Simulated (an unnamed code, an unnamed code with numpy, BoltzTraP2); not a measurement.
# AgI: deformation potentials from strained cells, part 2 of 2

What does a small strain do to the gap and valleys of AgI? The cell was relaxed beforehand at this level; its volume lies 12.6 % under that of the starting entry.

unnamed code; DFT LDA, scalar-relativistic, plane waves, PAW.

So far. Step 7 (Strained cell: along z, -0.5 %): The run ends at a pressure of 0.31 GPa.

## (8) Strained cell: shear along [111], +0.5 % (continued)

From the run's Fermi level; bands 1 to 18 are filled. Levels at the listed points:

```tsv
k1	k2	k3	band 16 (eV)	band 17 (eV)	band 18 (eV)	band 19 (eV)	band 20 (eV)	band 21 (eV)
0	0.5	0.5	-3.163	-3.123	-3.027	0.0721	5.185	9.543
0.5	0	0.5	-3.163	-3.123	-3.027	0.0721	5.185	9.543
0.5	0.5	0	-3.163	-3.123	-3.027	0.0721	5.185	9.543
0	0.5	0	-3.159	-0.0918	-0.0845	2.778	4.798	4.916
0.5	0	0	-3.159	-0.0918	-0.0845	2.778	4.798	4.916
0	0	0.5	-3.159	-0.0918	-0.0845	2.778	4.798	4.916
0.5	0.5	0.5	-3.198	-0.0718	-0.0718	2.875	4.977	4.977
```

The run ends at a pressure of 0.02 GPa.

## (9) Strained cell: shear along [111], -0.5 %

The opposite sign, so that central differences cancel the even orders.

The cell differs from the one that the last finished run ended in (a 4.192 → 4.151 Å, b 4.192 → 4.151 Å, c 4.192 → 4.151 Å, α 59.3 → 60.7°, β 59.3 → 60.7°, γ 59.3 → 60.7°).

The input, input.yaml:

```yaml
crystal:
  lattice:
    - [-0.029495267, 2.9347790628, 2.9347790628]
    - [2.9347790628, -0.029495267, 2.9347790628]
    - [2.9347790628, 2.9347790628, -0.029495267]
  atoms:
    - { symbol: Ag, position: [0.0, 0.0, 0.0] }
    - { symbol: I, position: [0.5, 0.5, 0.5] }
kpoints:
  mp_grid: { grid: [8, 8, 8] }
hamiltonian:
  xc: lda
scf:
  occupations: { method: gaussian, width: 0.01 }
  n_extra_bands: 7
output:
  forces: true
  stress: true
  eigenvalues: true
  eigenstates:
    kpoints:
      - [0.0, 0.5, 0.5]
      - [0.5, 0.0, 0.5]
      - [0.5, 0.5, 0.0]
      - [0.0, 0.5, 0.0]
      - [0.5, 0.0, 0.0]
      - [0.0, 0.0, 0.5]
      - [0.5, 0.5, 0.5]
  write_potential: true
  volumetric_format: npy
```

Launch:

```
dft run input.yaml --threads 2 --pin off --max-ram 5120MiB --backend cpu --events-out ev --progress --plain --runs-dir out
```

Numbers of over 12 decimals in the logs are rounded to 6 here.

Log:

```text
[...]
Crystal: 2 atoms, lattice volume = 51.316 Å³
Basis set: ecut = 420 eV, 959 PW (Γ)
Bands: 25, of which v1, the nominal top of the filled ones, is band 18 counted from 1 (17 counted from 0)
Symmetry: 12 space group operations
[...]
k-points: 65 of 512
[...]
k-point 0: bands = [... 14 lower, 7.2165, 9.2567, 9.2567, 9.3613, 11.8363, 19.0018, 19.0018, 19.1935, ... 3 higher]
  k-point 1: bands = [... 14 lower, 7.2474, 8.4847, 9.5612, 9.6347, 12.8097, 17.7651, 18.6087, 18.7358, ... 3 higher]
  k-point 2: bands = [... 14 lower, 7.3444, 7.8989, 10.1719, 10.2108, 13.9806, 16.9109, 17.3346, 17.4382, ... 3 higher]
  k-point 64: bands = [... 14 lower, 7.4900, 7.8944, 10.9385, 10.9385, 13.7667, 15.8289, 15.8289, 17.2158, ... 3 higher]
[key lines of the parts left out:]
SCF converged after 6 iterations
Free energy (F): -14814.235182 eV
Fermi energy:    11.032817 eV
P = ⅓ Tr σ = 0.0210 GPa (0.210 kbar)
```

Elapsed: 2.6 s, on 2 threads of Intel Xeon Platinum 8259CL at 2.50GHz (Skylake/Cascade Lake), shared host; peak memory 0.43 GiB; 4.8 s of CPU time.

From the run's Fermi level; bands 1 to 18 are filled. Levels at the listed points:

```tsv
k1	k2	k3	band 16 (eV)	band 17 (eV)	band 18 (eV)	band 19 (eV)	band 20 (eV)	band 21 (eV)
0	0.5	0.5	-3.161	-3.122	-3.024	0.074	5.187	9.547
0.5	0	0.5	-3.161	-3.122	-3.024	0.074	5.187	9.547
0.5	0.5	0	-3.161	-3.122	-3.024	0.074	5.187	9.547
0	0.5	0	-3.176	-0.0821	-0.074	2.828	4.858	4.981
0.5	0	0	-3.176	-0.0821	-0.074	2.828	4.858	4.981
0	0	0.5	-3.176	-0.0821	-0.074	2.828	4.858	4.981
0.5	0.5	0.5	-3.138	-0.0944	-0.0944	2.734	4.796	4.796
```

The run ends at a pressure of 0.02 GPa.

## (10) Deformation potentials

Levels of different cells share no zero. Differences between bands need none; single edges are taken against the potential at the nuclei and a deep semicore band.

This step: DFT LDA, scalar-relativistic, plane waves, PAW (unnamed code with numpy post-processing).

Numbers from this step:

```
bulk modulus                            : 56 GPa
conduction volume potential             : -1.766 eV, from the deepest semicore band
valence volume potential                : -4.653 eV, from the deepest semicore band
C11                                     : 89.7 GPa
C12                                     : 39.1 GPa
C44                                     : 12.4 GPa
Ξu of the X valleys                     : 3.849 eV, Herring-Vogt Xi_u of that conduction valley
effective acoustic potentials           : 3.66 eV, electrons, as the scattering model takes them: the volume part, with a shear part where a uniaxial potential or b and d were obtained; below cubic symmetry the r.m.s. over the strain directions that were run, each counted once
volume deformation potential of the gap : 2.888 eV, dE_gap/dlnV
pressure coefficient of the gap         : -51.6 meV/GPa
```

Central differences at +-0.005; hydro per unit volume strain; trig: xy = yz = xz; mean over a degenerate set; potential at the nuclei: smooth potential under a Gaussian of 0.2 Å, mean over atoms; neither reference gives absolute potentials. Deformation, by row:

```tsv
strain	band	point	kx (Å⁻¹)	ky (Å⁻¹)	kz (Å⁻¹)	dE/d(strain), from the electrostatic potential at the nuclei (eV)	the same from the deepest semicore band (eV)	lowest branch less the mean (eV)	highest branch less the mean (eV)
hydro	conduction	X	-1.065	0	0	-1.347	-1.766	-	-
hydro	valence	L	-0.533	0.533	-0.533	-4.235	-4.653	0	0
zz	conduction	X	-1.065	0	0	-2.632	-3.051	-	-
zz	conduction	X	0	0	-1.065	1.217	0.798	-	-
zz	valence	L	-0.533	0.533	-0.533	-4.236	-4.655	-3.462	3.462
trig	conduction	X	-1.065	0	0	0.001	0.001	-	-
trig	valence	L	-0.533	0.533	-0.533	-0.816	-0.816	-0.769	0.769
trig	valence	L	-0.533	-0.533	-0.533	2.45	2.45	0	0
```

One per cent more volume, by uniform scaling, moves the gap of 0.16 eV by +29 meV.

## (11) Summary of results

```json
{"bulk modulus": "56 GPa", "conduction volume potential": "-1.766 eV, from the deepest semicore band", "valence volume potential": "-4.653 eV, from the deepest semicore band", "C11": "89.7 GPa", "C12": "39.1 GPa", "C44": "12.4 GPa", "Ξu of the X valleys": "3.849 eV, Herring-Vogt Xi_u of that conduction valley", "effective acoustic potentials": "3.66 eV, electrons, as the scattering model takes them: the volume part, with a shear part where a uniaxial potential or b and d were obtained; below cubic symmetry the r.m.s. over the strain directions that were run, each counted once", "volume deformation potential of the gap": "2.888 eV, dE_gap/dlnV", "pressure coefficient of the gap": "-51.6 meV/GPa"}
```

What this shows: The gap changes by 2.89 eV per unit of uniform volume strain, and by -52 meV per GPa of hydrostatic pressure. Uniform shrinking of the cell narrows the gap. A stretch along a cube axis splits the equivalent conduction valleys, which repopulates them and changes the conductivity mass. Differences between bands need no reference. Shifts of a single edge depend on the reference, and neither one used here is absolute. Spin–orbit coupling is left out, which can shift and split bands of the heavier elements.

[Launcher and loader lines and one remark on files are left out of these logs.]

[Logs are printed without paths, hosts, clocks, repeated set-up lines and the standing remarks that a program may print on its own settings, such as how far it seeks lower states.]

[Hosts, paths, dates, database ids (printed as entryN), source tags and the programs' standing remarks are cut or masked in the printed files.]
